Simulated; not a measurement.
# Charge state −1 of H_i (bond centre, by O) in SnO2 (P4_2/mnm), part 2 of 2

Wanted: the geometry of H_i (bond centre, by O) at charge −1 in SnO2 (P4_2/mnm), and the states that it brings. We take a cell of 72 host atoms with 1 H put in.

Plane-wave PAW DFT, PBEsol; relaxation and single points of a defect supercell at fixed charge in a uniform background.

So far: The starting structure; Relaxing the atoms, PBEsol.

## Step 3: Levels and charges at this geometry

Level of this step: plane-wave PAW DFT, PBEsol; single point of a charged defect supercell on the structure relaxed with PBEsol; PAW set soft_1.

Defect states can disperse in a cell of this size, so the energy is taken again at a 2×2×2 shifted mesh, on the relaxed structure. This run also reports how far each state near the gap is spread.

The sampling is now a 2×2×2 shifted mesh.

Contents of qm1.point/input.yaml:

```yaml
crystal:
  checkpoint: "../qm1.relax.run"
  host: checkpoint
total_charge: -1
basis:
  ecutwfc: 420
  xc_grid: 2
hamiltonian:
  xc: pbesol
  pseudopotentials: { kind: paw, paw: { folder: soft_1 }, xc_functional: pbe }
kpoints:
  mp_grid: { grid: [2, 2, 2], shift: [0.5, 0.5, 0.5] }
scf:
  occupations: { method: fermi_dirac, width: 0.01 }
  max_iter: 80
output:
  forces: true
  eigenvalues: true
  charged_corrections:
    epsilon: [4.6, 4.6, 4.91]
    static_epsilon: [13.48, 13.48, 10.41]
    defect_position: [0.447964, 0.54474, 0.583333]
  eigenstates: { localisation: true }
  populations: true
  band_densities: [{ bands: [v1, v1] }, { bands: [c1, c1] }]
  write_density: true
  write_potential: true
  volumetric_format: npy
  elf: true
checkpoint:
  read: "../qm1.relax.run"
  write: "../qm1.point.run"
  compress: false
  write_wavefunctions: false
  write_every: 100000
```

The run is started by

```sh
> dft run input.yaml --threads 4 --pin off --max-ram 15073MiB --backend cpu --events-out ev --progress --plain --runs-dir out
```

Numbers of over 12 decimals in the logs are rounded to 6 here.

Output:

```text
[...]
crystal.checkpoint: the structure is that of <dir>, a `relax` run, at its step 15: its result, under pbesol at a charge of -1 e; 73 atoms read, 0 with a starting moment; crystal.structure_sha256 for this input is
[...]
Crystal: 73 atoms, lattice volume = 876.309 Å³
Basis set: ecut = 420 eV, 17113 PW (Γ), exchange–correlation on 128×128×144 points (8 copies of the dense FFT grid, shifted against one another)
Bands: 386, of which v1, the nominal top of the filled ones, is band 313 counted from 1 (312 counted from 0)
Symmetry: 1 space group operations
[...]
k-points: 4 of 8 (time reversal used)
[...]
Stability of the state it starts from, as read at its close in the unpolarized treatment: not read negative (Ritz values of 1 − χ₀K, real part plus size of imaginary part, from 1.1 to 1.5, by its mixing steps under no symmetry)
[...]
iter 1 solved again at ethr=1.17e-6 eV; its pass at ethr=3.10e-3 eV (dr2=7.30e-3 eV) is discarded
[...]
SCF iter   7: F=-169723.102112 eV  HF=-169723.102112 eV  |F-HF|=1.80e-9  |Δ(HF+E_count)|=   3.98e-8  Δρ=1.15e-6  dr2=1.10e-8  ethr=1.60e-11  ⟨swp⟩=11.8  Hψ=10244  notcnv=0
SCF 1 converged in 7 iterations: F = -169723.102112 eV  dr2 = 1.10e-8
[...]
SCF converged after 7 iterations
Free energy (F): -169723.102112 eV
[...]
Internal energy: -169723.102112 eV  (E = F + TS)
E sigma→0 (E₀):  -169723.102112 eV
Fermi energy:    11.925427 eV
[...]
--- Forces (eV/Å), atoms counted from 1 ---
  atom   1  Sn    -0.00070316     0.00095149     0.00045662
  atom   2  Sn     0.00132643    -0.00159361     0.00036788
  [... 15 atoms left out ...]
  atom  18  O     -0.01491497    -0.01450726    -0.03179689
  [... 6 atoms left out ...]
  atom  25  Sn    -0.00156214     0.00217596    -0.00193633
  [... 2 atoms left out ...]
  atom  28  O     -0.01096068    -0.00064817    -0.00061212
  [... 5 atoms left out ...]
  atom  34  O     -0.01503151     0.01198563     0.00780784
  [... 1 atom left out ...]
  atom  36  O     -0.01371426    -0.00573096    -0.02805771
  [... 10 atoms left out ...]
  atom  47  O      0.01197135    -0.01160462    -0.00387496
  [... 14 atoms left out ...]
  atom  62  Sn     0.00088721    -0.00484187    -0.00585405
  [... 5 atoms left out ...]
  atom  68  Sn     0.00241014     0.00764711     0.00655712
  atom  69  O      0.01919477     0.01199586     0.03283029
  [... 3 atoms left out ...]
  atom  73  H     -0.01032125    -0.00685824    -0.00042142
  max |Σ_I F_I| component: 1.51e-5 eV/Å
[...]
F Makov-Payne    = n/a  (the rows are of the electrons' constant alone; dft place-levels tells what screens the charge)
[...]
--- Band table (eV) ---
[...]
[... further k-points left out ...]
--- Löwdin populations: 73 sites ---
  site symbol       q [e]
     0     Sn     12.3289
     1     Sn     12.3209
  [... 15 atoms left out ...]
    17      O      6.8103
  [... 6 atoms left out ...]
    24     Sn     12.3321
  [... 2 atoms left out ...]
    27      O      6.6683
  [... 5 atoms left out ...]
    33      O      6.8003
  [... 1 atom left out ...]
    35      O      6.8007
  [... 10 atoms left out ...]
    46      O      6.7956
  [... 14 atoms left out ...]
    61     Sn     12.3378
  [... 5 atoms left out ...]
    67     Sn     12.3376
    68      O      6.8024
  [... 3 atoms left out ...]
    72      H      0.6301
  spilling = 0.004906 (of n_electrons = 626.000000)
--- Band densities, each state counted as filled ---
  window                                       electrons  max residual (eV)  cut levels
  bands: [v1, v1]                               2.000000             3.4e-9           0
  bands: [c1, c1]                               2.000000             1.3e-4           0
```

The job ended after 1.7 min (4 threads of Arm Neoverse V2, shared host; peak memory 5.7 GiB; 6.7 min of CPU time).

Reading the cycles: dr2 is the Hartree energy of the density residual (eV), the measure of convergence; HF is the Harris–Foulkes estimate of the energy, which meets the free energy F at convergence.

Under PBEsol at a 2×2×2 shifted mesh the largest force component on this structure is 0.03 eV/Å.

From eigenstates.tsv, first k-point; energies on the run's zero. The participation number counts the atoms that a state is spread over, of 73; bands count from 0.

| spin | band | energy (eV) | occupation | participation | largest share on | share |
| --- | --- | --- | --- | --- | --- | --- |
| both | 307 | 8.575 | 2.00 | 34.9 | O10 | 0.07 |
| both | 308 | 8.637 | 2.00 | 33.9 | O60 | 0.06 |
| both | 309 | 8.673 | 2.00 | 36.1 | O65 | 0.05 |
| both | 310 | 8.696 | 2.00 | 36.7 | O24 | 0.06 |
| both | 311 | 8.985 | 2.00 | 44.1 | O60 | 0.03 |
| both | 312 | 11.197 | 2.00 | 70.9 | Sn62 | 0.02 |
| both | 313 | 12.651 | 0.00 | 56.7 | Sn62 | 0.04 |
| both | 314 | 12.715 | 0.00 | 58.2 | Sn26 | 0.03 |
| both | 315 | 12.885 | 0.00 | 69.4 | Sn62 | 0.02 |
| both | 316 | 13.413 | 0.00 | 61.0 | Sn7 | 0.03 |
| both | 317 | 13.644 | 0.00 | 40.0 | Sn62 | 0.06 |

Under PBEsol at the first k-point of a 2×2×2 shifted mesh, the highest filled state is spread over 71 of 73 atoms, and the lowest empty one, 1.45 eV above it, is spread over 57 of 73 atoms.

Valence electrons by atom (Löwdin), nearest atoms first, with the excess over far atoms of the same element, which can also hold differences between inequivalent host sites (the log counts sites from 0):

| atom | distance from the centre (Å) | electrons | excess |
| --- | --- | --- | --- |
| O28 | 1.08 | 6.668 | -0.135 |
| Sn68 | 1.14 | 12.338 | 0.013 |
| H73 | 1.68 | 0.630 | - |
| O47 | 2.11 | 6.796 | -0.007 |
| O18 | 2.27 | 6.810 | 0.007 |
| O69 | 2.32 | 6.802 | -0.001 |
| O34 | 2.48 | 6.800 | -0.003 |
| Sn62 | 2.57 | 12.338 | 0.013 |

Smooth density of the highest filled band in the ac plane at fractional y = 0.545, through the centre, with atoms of Sn and O and H within 0.45 Å of it.

Ten even steps from '0' (0.01 × 1e-2 Å⁻³) to '9' (1.73 × 1e-2 Å⁻³), each cell a mean:
```
122100000012212210000000222
332000000001123210000000012
110000000011001100000000110
000000000147300000000002540
000000000035200000000001330
221000000000022210000000001
232100000002233320000000122
022100000013312320000001231
122100000013433320000000222
332000000001244310000000012
111000000032012100000000110
000000000298100000000002651
000000000165001100000001430
221000000000133210000000001
232100000012344310000000122
022100000013422320000001231
122100000013322320000000122
232100000000123310000000012
111000000012101100000000110
000000000158300000000002640
000000000034100000000001320
221000000000012210000000001
232100000012223310000000122
022100000023201220000001231
```
Columns run along a (9.5 Å), rows up along c (9.6 Å). Atoms in or near the plane, at fractional coordinates: Sn at (0.00, 0.00), Sn at (0.00, 0.33), O at (0.38, 0.50), Sn at (0.00, 0.67), Sn at (0.50, 0.00), H at (0.30, 0.50).

Smooth density of the lowest empty band in the ac plane at fractional y = 0.545, through the centre, with atoms of Sn and O and H within 0.45 Å of it.

Ten even steps from '_' (0.00 × 1e-2 Å⁻³) to '@' (3.90 × 1e-2 Å⁻³), each cell a mean:
```
____________________......__....______________________
__________________________......______________________
______________________________________________________
____________________::++--________________________..__
____________________::==::____________________________
__________________________......______________________
______________________....::::::..____________________
____________________..::::....::..____________________
____________________..::--::::::..____________________
______________________..::----::..____________________
____________________..::__......______________________
__________________..%%@@..________________________..__
____________________++++____..________________________
________________________..::::::______________________
______________________::------::..____________________
____________________..----..::::..____________________
____________________..::::..::::..____________________
________________________....::::..____________________
______________________..______________________________
____________________::**--________________________..__
____________________..::..____________________________
____________________________..________________________
______________________..........______________________
____________________......__....______________________
```
Columns run along a (9.5 Å), rows up along c (9.6 Å). Atoms in or near the plane, at fractional coordinates: Sn at (0.00, 0.00), Sn at (0.00, 0.33), O at (0.38, 0.50), Sn at (0.00, 0.67), Sn at (0.50, 0.00), H at (0.30, 0.50).

Valence density in the ac plane at fractional y = 0.545, through the centre, with atoms of Sn and O and H within 0.45 Å of it. It is the smooth field of the valence electrons, not physical close to the nuclei.

Ten even steps from '0' (0.0 e/Å³) to '9' (6.5 e/Å³), each cell a mean:
```
741000000000376200000000015
110000000000111000000000001
000000000011100000000001110
000000000134200000000002431
000000000123100000000001321
000000000001100000000000110
420000000000133100000000013
951000000000277300000000027
741000000000144100000000015
110000000000011000000000001
000000000222000000000001210
000000002464100000000002431
000000001353100000000001321
000000000011000000000000110
420000000000122100000000013
951000000000266200000000027
741000000000255200000000015
210000000000111000000000001
000000000012100000000001110
000000000134200000000002431
000000000123100000000001321
000000000001100000000000110
420000000000243100000000013
951000000001498200000000027
```
Columns run along a (9.5 Å), rows up along c (9.6 Å). Atoms in or near the plane, at fractional coordinates: Sn at (0.00, 0.00), Sn at (0.00, 0.33), O at (0.38, 0.50), Sn at (0.00, 0.67), Sn at (0.50, 0.00), H at (0.30, 0.50).

## Step 4: Outcome

| Quantity | Value |
| --- | --- |
| charge | −1 |
| total moment | none, the run has no spin polarisation |
| energy gained in the first finished relaxation of this state as set up | 11.53 eV, from the start as set up |
| largest displacement from the places given at the start | 1.67 Å |
| neighbours of H73 | O 1.01, O 1.96, O 2.34, O 2.34, Sn 2.44, O 2.50, O 2.50 Å |
| highest filled state at the first k-point | spread over 71 of 73 atoms |
| lowest empty state at the first k-point | 1.45 eV above it, spread over 57 of 73 atoms |

What this shows: At charge −1 the cell relaxes by 11.53 eV from its start (a figure that depends in part on that start) in its first finished relaxation; after the last one (PBEsol) atoms stand up to 1.67 Å from the places given at the start; at the first k-point the highest filled state is spread over 71 of 73 atoms and the lowest empty one lies 1.45 eV above it. The energy fell by 11.534 eV from the randomly displaced start; against the sites as typed, H73 ends farthest off, by 1.67 Å, once the mean shift is taken out. H73 ends 1.68 Å from where it was put, so the defect's name tells the start alone. Keep in mind: PBEsol makes the gap too small and tends to spread out bound carriers; spin–orbit coupling, which can matter with heavy atoms, is left out.

[Logs are printed without paths, hosts, clocks, repeated set-up lines and the standing remarks that a program may print on its own settings, such as how far it seeks lower states.]

[Hosts, paths, dates, database ids (printed as entryN), source tags and the programs' standing remarks are cut or masked in the printed files.]

[A defect's name tells the site on which it was built; relaxed atoms can leave that site.]

[For some hosts the program warned that the k-mesh of the response run may be too coarse for force constants and the static dielectric constant; such warnings are not shown here.]
